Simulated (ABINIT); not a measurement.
Planning a run of ABINIT 10.8.3.22 (patched build) on Be2C (Fm-3m). The input:

```
acell 3*1.0 Angstrom
rprim 
  -0.000000000000 2.165000000000 2.165000000000
  2.165000000000 -0.000000000000 2.165000000000
  2.165000000000 2.165000000000 -0.000000000000
ntypat 2
znucl 4 6
natom 3
typat 1 1 2
xred 
  0.250000000000 0.250000000000 0.250000000000
  0.750000000000 0.750000000000 0.750000000000
  0.000000000000 0.000000000000 0.000000000000
pp_dirpath "pseudos"
pseudos "Be.upf, C.upf"
ecut 38
ngkpt 8 8 8
nshiftk 1
shiftk 0.11 0.21 0.31
kptopt 3
chksymbreak 0
iscf -2
irdden 1
istwfk *1
nband 21
nbdbuf 4
tolwfr 1e-09
nstep 60
prtvol 0
indata_prefix "in"
outdata_prefix "out"
tmpdata_prefix "tmp"
```

The database entry behind the starting cell differs from later determinations by our own check (0.1 to 0.3 % short, probably kX units), so it need not match the best structure at ambient conditions.

```sh
abinit run.abi > log
```

**Question.** Estimate wall time and host memory on 1 MPI rank of Intel Xeon Platinum 8259CL at 2.50GHz (Skylake/Cascade Lake), shared host.

It took 4.8 min; on shared hardware allow 2.4 min to 9.5 min. Peak host memory was 0.31 GiB.

[Paths, hosts, dates, memory and timing lines, banners, echoed tables and standing remarks are left out of the program output.]

[Logs are printed without paths, hosts, clocks, repeated set-up lines and the standing remarks that a program may print on its own settings, such as how far it seeks lower states.]

[Runs of the session that timed out or met a known fault of the program may be left out.]

[Hosts, paths, dates, database ids (printed as entryN), source tags and the programs' standing remarks are cut or masked in the printed files.]

[G0W0 gaps are taken among the corrected bands and points alone; a level outside them can change the order at an edge.]

[Where the unnamed code stands beside ABINIT at settings called matched, ABINIT's density can come from a denser mesh and the files from another edition; pairs whose starting gaps differed by over 0.03 eV were left out, so agreement reads better than it is.]
